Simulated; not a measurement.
# ZrN (Fm-3m) as a reference phase

Aim: the relaxed structure and energy per atom of ZrN (Fm-3m), a reference for formation energies.

Main program and level: unnamed code; plane-wave PAW DFT, PBEsol; relaxation of a reference phase for chemical potentials; PAW set soft_1.

**1. The structure**

Symmetry: Fm-3m, No. 225, cubic system. Conventional cell: a = 4.589 Å, b = 4.589 Å, c = 4.589 Å, α = 90.00°, β = 90.00°, γ = 90.00°. Nearest to Zr lie 6 N at 2.29 Å. Nearest to N lie 6 Zr at 2.29 Å. Farther neighbours and most contacts between anions are not listed.

**2. Reference phase**

Cell and atoms are relaxed together, until forces and stress fall under their thresholds.

The input, pbesol/input.yaml:

```yaml
crystal:
  lattice:
    - [0.0, 2.2942656, 2.2942656]
    - [2.2942656, 0.0, 2.2942656]
    - [2.2942656, 2.2942656, 0.0]
  atoms:
    - { symbol: Zr, position: [0.5, 0.5, 0.5] }
    - { symbol: "N", position: [0.0, 0.0, 0.0] }
basis:
  ecutwfc: 420
  xc_grid: 2
hamiltonian:
  xc: pbesol
  pseudopotentials: { kind: paw, paw: { folder: soft_1 }, xc_functional: pbe }
kpoints:
  mp_grid: { grid: [14, 14, 14] }
scf:
  occupations: { method: fermi_dirac, width: 0.05 }
  max_iter: 150
output:
  forces: true
  stress: true
relax:
  f_tol: 0.01
  max_steps: 60
  cell: {}
checkpoint:
  write: "../pbesol.run"
  compress: false
  write_wavefunctions: false
  write_every: 100000
```

The run is started by

```
dft run input.yaml --threads 4 --pin off --max-ram 6594MiB --backend cpu --events-out ev --progress --plain --runs-dir out
```

Numbers of over 12 decimals in the logs are rounded to 6 here.

The log of the run:

```text
[... repeated set-up lines and file paths are left out, and long positions are rounded to six places ...]
Engine: dft, aarch64-unknown-linux-gnu
Pseudopotentials: kind: paw
Pseudopotential: Zr, paw, valence charge 12, recommended cutoff 420 eV (normal), soft_1/Zr.paw
Pseudopotential: N, paw, valence charge 5, recommended cutoff 420 eV (normal), soft_1/N.paw
Functional definition: PBEsol
  exchange = pbesol_x
  correlation = pbesol_c
Crystal: 2 atoms, lattice volume = 24.152 Å³
Basis set: ecut = 420 eV, 459 PW (Γ), exchange–correlation on 48×48×48 points (8 copies of the dense FFT grid, shifted against one another)
Bands: 13, of which v1, the nominal top of the filled ones, is band 9 counted from 1 (8 counted from 0)
Symmetry: 48 space group operations
Space group: Fm-3m (ITA 225), of the structure as read, at distance tolerance 2.9e-5 Å
k-points: 104 of 2744
Non-local potential: Zr, projectors of the file, l = 0: 3, l = 1: 2, l = 2: 2, l = 3: 1
Non-local potential: N, projectors of the file, l = 0: 2, l = 1: 2, l = 2: 1
PAW form: soft (Blöchl's): semilocal exchange-correlation on the pseudo side does not see the compensation charge
PAW frozen core: Zr, regenerated for the run's functional, and the local potential with it (the file was generated under x = pbe(κ = 0.804, μ = 0.219515), c = pbe(β = 0.066725))
PAW frozen core: N, regenerated for the run's functional, and the local potential with it (the file was generated under x = pbe(κ = 0.804, μ = 0.219515), c = pbe(β = 0.066725))
PAW one-centre angular grid: Zr, 590 points (default); XC on 64 Gauss nodes
PAW one-centre angular grid: N, 110 points (default); XC on 64 Gauss nodes
Initial density: superposition of atomic densities (chi_scale 0.1, normalization cell, long waves kept (reshape's long-wave potential 0.00 eV rms))
Initial wavefunctions: pseudopotential atomic-orbital guess
Functional: x = pbesol(κ = 0.804, μ = 0.123457), c = pbesol(β = 0.046)
SCF iter   1: F=—  HF=-4511.037117 eV  |F-HF|=—  |Δ(HF+E_count)|=         —  Δρ=3.76e-2  dr2=3.75e-1  ethr=3.10e-3  ⟨swp⟩=5.1  Hψ=6750  notcnv=0
preconditioner: auto → none  [metal: Δε(μ)=0.025 eV  Ē_g=18.908 eV  σ=0.050 eV  W_gap=0.12  n_scr=8 (ndim 8)  ℏωp=29.3 eV  f_vac=0.000  D(μ)=0.82/eV (n_scr^D=8)  sad-step TF]
SCF iter   2: F=—  HF=-4511.020629 eV  |F-HF|=—  |Δ(HF+E_count)|=   1.65e-2  Δρ=2.60e-2  dr2=1.98e-1  ethr=2.21e-3  ⟨swp⟩=1.0  Hψ=2184  notcnv=0
SCF iter   3: F=—  HF=-4510.984413 eV  |F-HF|=—  |Δ(HF+E_count)|=   3.62e-2  Δρ=1.85e-3  dr2=4.36e-4  ethr=1.16e-3  ⟨swp⟩=2.0  Hψ=2140  notcnv=0
SCF iter   4: F=—  HF=-4510.984692 eV  |F-HF|=—  |Δ(HF+E_count)|=   2.79e-4  Δρ=4.91e-4  dr2=5.79e-5  ethr=2.56e-6  ⟨swp⟩=2.0  Hψ=2075  notcnv=0  defer=15
SCF iter   5: F=—  HF=-4510.984686 eV  |F-HF|=—  |Δ(HF+E_count)|=   5.77e-6  Δρ=5.86e-5  dr2=4.86e-7  ethr=3.41e-7  ⟨swp⟩=2.1  Hψ=1699  notcnv=0  defer=15
SCF iter   6: F=-4510.984686 eV  HF=-4510.984686 eV  |F-HF|=6.86e-9  |Δ(HF+E_count)|=   2.74e-9  Δρ=1.50e-5  dr2=1.20e-8  ethr=5.88e-10  ⟨swp⟩=4.2  Hψ=4484  notcnv=0
SCF 1 converged in 6 iterations: F = -4510.984686 eV  dr2 = 1.20e-8
  greatest PAW one-centre occupation: 0.996 electrons in one spin orbital (limit 2), on the Zr atom at site 0 (counted from 0), in its partial waves of l = 0
relax step   1: F+E_penalty+E_count = -4510.98468605 eV  Δ(F+E_penalty+E_count) = +0.000e0 eV  max|allowed force component| = 1.634e-29 eV/Å  Δτ_max = 0.0000 Å  P = -5.957 GPa  Ω = 24.152 Å³  (6 SCF iters, dr2 threshold 1.00e-7 eV, accepted)
[... the SCF cycles and remarks between the steps are left out from here to the last step ...]
relax step   2: F+E_penalty+E_count = -4510.99168081 eV  Δ(F+E_penalty+E_count) = -6.995e-3 eV  max|allowed force component| = 8.069e-30 eV/Å  Δτ_max = 0.0000 Å  P = +4.302 GPa  Ω = 23.239 Å³  energy of the carried Pulay correction = +1.297e-3 eV  (6 SCF iters, dr2 threshold 2.00e-7 eV, accepted)
relax step   3: F+E_penalty+E_count = -4510.99591646 eV  Δ(F+E_penalty+E_count) = -4.236e-3 eV  max|allowed force component| = 1.076e-29 eV/Å  Δτ_max = 0.0000 Å  P = -0.156 GPa  Ω = 23.614 Å³  energy of the carried Pulay correction = +7.592e-4 eV  (6 SCF iters, dr2 threshold 2.00e-7 eV, accepted)
relax step   4: F+E_penalty+E_count = -4510.99594198 eV  Δ(F+E_penalty+E_count) = -2.553e-5 eV  max|allowed force component| = 1.318e-29 eV/Å  Δτ_max = 0.0000 Å  P = -0.004 GPa  Ω = 23.600 Å³  energy of the carried Pulay correction = +7.782e-4 eV  (6 SCF iters, dr2 threshold 6.05e-8 eV, accepted)
relax step   5: F+E_penalty+E_count = -4510.99526941 eV  Δ(F+E_penalty+E_count) = +6.726e-4 eV  max|allowed force component| = 6.968e-30 eV/Å  Δτ_max = 0.0000 Å  P = -0.054 GPa  Ω = 23.600 Å³  stress off target by 5.35e-2 GPa  SCF on the basis re-selected at this cell (its energy is not comparable with the rows above)  (8 SCF iters)
relax step   6: F+E_penalty+E_count = -4510.99527691 eV  Δ(F+E_penalty+E_count) = -7.498e-6 eV  max|allowed force component| = 7.593e-30 eV/Å  Δτ_max = 0.0000 Å  P = -0.000 GPa  Ω = 23.596 Å³  energy of the carried Pulay correction = +6.715e-6 eV  (7 SCF iters, dr2 threshold 7.17e-9 eV, accepted)
iter 1 solved again at ethr=3.95e-8 eV; its pass at ethr=3.10e-3 eV (dr2=6.72e-6 eV) is discarded
SCF iter   1: F=—  HF=-4510.995277 eV  |F-HF|=—  |Δ(HF+E_count)|=         —  Δρ=5.26e-7  dr2=6.75e-11  ethr=3.95e-8  ⟨swp⟩=3.3  Hψ=11104  notcnv=0
eigensolver tolerance schedule: the retry pair's looser diagonalisation over-reported the residual by 99559.50 of it (diagonalisation noise at an unbounded share of the residual, at the tolerance the schedule requests for it); [...]
SCF iter   2: F=—  HF=-4510.995277 eV  |F-HF|=—  |Δ(HF+E_count)|=   3.24e-7  Δρ=3.90e-7  dr2=3.51e-11  ethr=1.00e-12  ⟨swp⟩=2.8  Hψ=2631  notcnv=0
iter 3 did not close the SCF: its close was put off for the readings that it lacked (scf_convergence_deferred on its scf_iter line)
SCF iter   3: F=-4510.995277 eV  HF=-4510.995277 eV  |F-HF|=1.00e-11  |Δ(HF+E_count)|=  5.46e-12  Δρ=2.17e-7  dr2=1.12e-11  ethr=1.00e-12  ⟨swp⟩=1.0  Hψ=1352  notcnv=0
iter 4 did not close the SCF: its close was put off for the readings that it lacked (scf_convergence_deferred on its scf_iter line)
SCF iter   4: F=-4510.995277 eV  HF=-4510.995277 eV  |F-HF|=3.64e-12  |Δ(HF+E_count)|=  1.82e-12  Δρ=1.24e-7  dr2=3.75e-12  ethr=1.00e-12  ⟨swp⟩=1.0  Hψ=1352  notcnv=0
iter 5 did not close the SCF: its close was put off for the readings that it lacked (scf_convergence_deferred on its scf_iter line)
SCF iter   5: F=-4510.995277 eV  HF=-4510.995277 eV  |F-HF|=0.00e0  |Δ(HF+E_count)|=  9.09e-13  Δρ=9.46e-8  dr2=2.18e-12  ethr=1.00e-12  ⟨swp⟩=1.0  Hψ=1352  notcnv=0
iter 6 did not close the SCF: its close was put off for the readings that it lacked (scf_convergence_deferred on its scf_iter line)
SCF iter   6: F=-4510.995277 eV  HF=-4510.995277 eV  |F-HF|=1.82e-12  |Δ(HF+E_count)|=    0.00e0  Δρ=5.01e-8  dr2=6.14e-13  ethr=1.00e-12  ⟨swp⟩=1.0  Hψ=1352  notcnv=0
SCF iter   7: F=-4510.995277 eV  HF=-4510.995277 eV  |F-HF|=0.00e0  |Δ(HF+E_count)|=  9.09e-13  Δρ=1.98e-8  dr2=9.54e-14  ethr=1.00e-12  ⟨swp⟩=3.0  Hψ=4461  notcnv=0
SCF 7 converged in 7 iterations: F = -4510.995277 eV  dr2 = 9.54e-14
relax step   7: F+E_penalty+E_count = -4510.99527691 eV  Δ(F+E_penalty+E_count) = +9.095e-13 eV  max|allowed force component| = 1.098e-29 eV/Å  Δτ_max = 0.0000 Å  P = -0.000 GPa  Ω = 23.596 Å³  stress off target by 2.60e-4 GPa  SCF on the basis re-selected at this cell (its energy is not comparable with the rows above)  (7 SCF iters)
basis re-selected at this cell: Δ(F+E_penalty+E_count) = +9.095e-13 eV, ΔP = -0.000 GPa vs the last step (what re-selecting the basis moved, of the pressure what is left beyond the Pulay correction that the steps carried, after the strain that the cell walked [...]
SCF converged after 7 iterations
Free energy (F): -4510.995277 eV
Harris-Foulkes:  -4510.995277 eV  (|F-HF|=0.00e0)
Internal energy: -4510.988197 eV  (E = F + TS)
E sigma→0 (E₀):  -4510.991737 eV
Entropy (-TS):   -0.007080 eV (-3.540 meV/atom)
Fermi energy:    17.893615 eV
--- Per-component energies (eV) ---
  E_band       = -21.414612
  E_kinetic    = 448.181886
  E_local      = -575.696033  (includes V_loc(G=0)·N_el)
  E_nonlocal   = 110.159291
  E_hartree    = 185.908547
  E_xc         = -214.990811
  E_vxc        = -260.622410  (∫ρ·V_xc dr)
  E_paw        = -3032.672003  (= ΣΔE_a)
  E_vpaw       = -115.255264  (= ΣTr[D̂ρ^β])
  E_aug_tail   = 0.000825  (compensation charges beyond the density's cutoff)
  E_ewald      = -1432.073719
  E_core_change = 0.193820  (= ΣΔE_core)
  E_smearing   = -0.007080  (= −TS)
  E_closure    = -0.000000  (closes the sum)
  Σ components = -4510.995277   (vs F -4510.995277, Δ=0.00e0)
--- Forces (eV/Å), atoms counted from 1 ---
  atom   1  Zr     0.00000000    -0.00000000    -0.00000000
  atom   2  N     -0.00000000     0.00000000    -0.00000000
  max |Σ_I F_I| component: 2.01e-29 eV/Å
--- Stress (GPa, compression-positive) ---
       -0.000260      -0.000000      -0.000000
       -0.000000      -0.000260      -0.000000
       -0.000000      -0.000000      -0.000260
  P = ⅓ Tr σ = -0.0003 GPa (-0.003 kbar)
--- Relaxed structure (5 steps of the walk, 5 accepted, 2 SCFs on fresh bases) ---
  F+E_penalty+E_count = -4510.99527691 eV   max|allowed force component| = 1.098e-29 eV/Å   (the final SCF, on the basis selected at the relaxed cell)
  cell:  # Å, volume = 23.5957 Å³
    - [0, 2.276499, 2.276499]
    - [2.276499, 0, 2.276499]
    - [2.276499, 2.276499, 0]
  atoms:
    - { symbol: Zr, position: [0.5, 0.5, 0.5] }
    - { symbol: N, position: [0, 0, 0] }
```

The job ended after 3 s (4 threads of Arm Neoverse V2, shared host; peak memory 0.25 GiB; 10 s of CPU time).

This run has no spin polarisation although its electron count is odd.

The steps of the relaxation:

```csv
step,energy less that of the first step (eV),largest force component (eV/Å),pressure (GPa),volume (Å³)
1,0.0000,0.0000,-5.96,24.15
2,-0.0070,0.0000,4.30,23.24
3,-0.0112,0.0000,-0.16,23.61
4,-0.0113,0.0000,0.00,23.60
5,-0.0106,0.0000,-0.05,23.60
6,-0.0106,0.0000,0.00,23.60
7*,-0.0106,0.0000,0.00,23.60
```

Relaxation steps marked * repeat the geometry before them on a plane-wave basis chosen anew for their cell, so energy and pressure can jump there. The log counts 2 steps on a newly chosen plane-wave basis, not all of them marked here; energy and pressure can jump at such steps.

Forces are held to the 48 operations that the run works with; a distortion that breaks them can't arise in this run.

```csv
"conventional cell, symmetrised",before,after,change
a (Å),4.589,4.553,-0.8 %
b (Å),4.589,4.553,-0.8 %
c (Å),4.589,4.553,-0.8 %
volume (Å³/atom),12.08,11.80,-2.3 %
```

Final coordinates:

```
Zr N
1.0
     0.00000    2.27650    2.27650
     2.27650    0.00000    2.27650
     2.27650    2.27650    0.00000
Zr N
1 1
Direct
  0.50000 0.50000 0.50000
  0.00000 0.00000 0.00000
```

Numbers from this step:

- energy per atom on the program's zero: -2255.4959 eV

The relaxation ends with a pressure of 0.00 GPa.

**3. What came out**

```yaml
formation_energy_from_zr_hcp_and_n_n2_molecule: -1.929 eV/atom
volume_per_atom_start_and_end: 12.08 and 11.80 Å³
cell_vectors_at_the_end_lengths: 3.219, 3.219, 3.219 Å
```

**Reading.** The cell shrank by 2.3 % in volume. The energy per atom is on the program's own zero and has a meaning only in differences between runs alike.

[Logs are printed without paths, hosts, clocks, repeated set-up lines and the standing remarks that a program may print on its own settings, such as how far it seeks lower states.]

[Elemental Th, Pa, Ac and Ra were run at their measured lattice, without relaxation.]

[Hosts, paths, dates, database ids (printed as entryN), source tags and the programs' standing remarks are cut or masked in the printed files.]
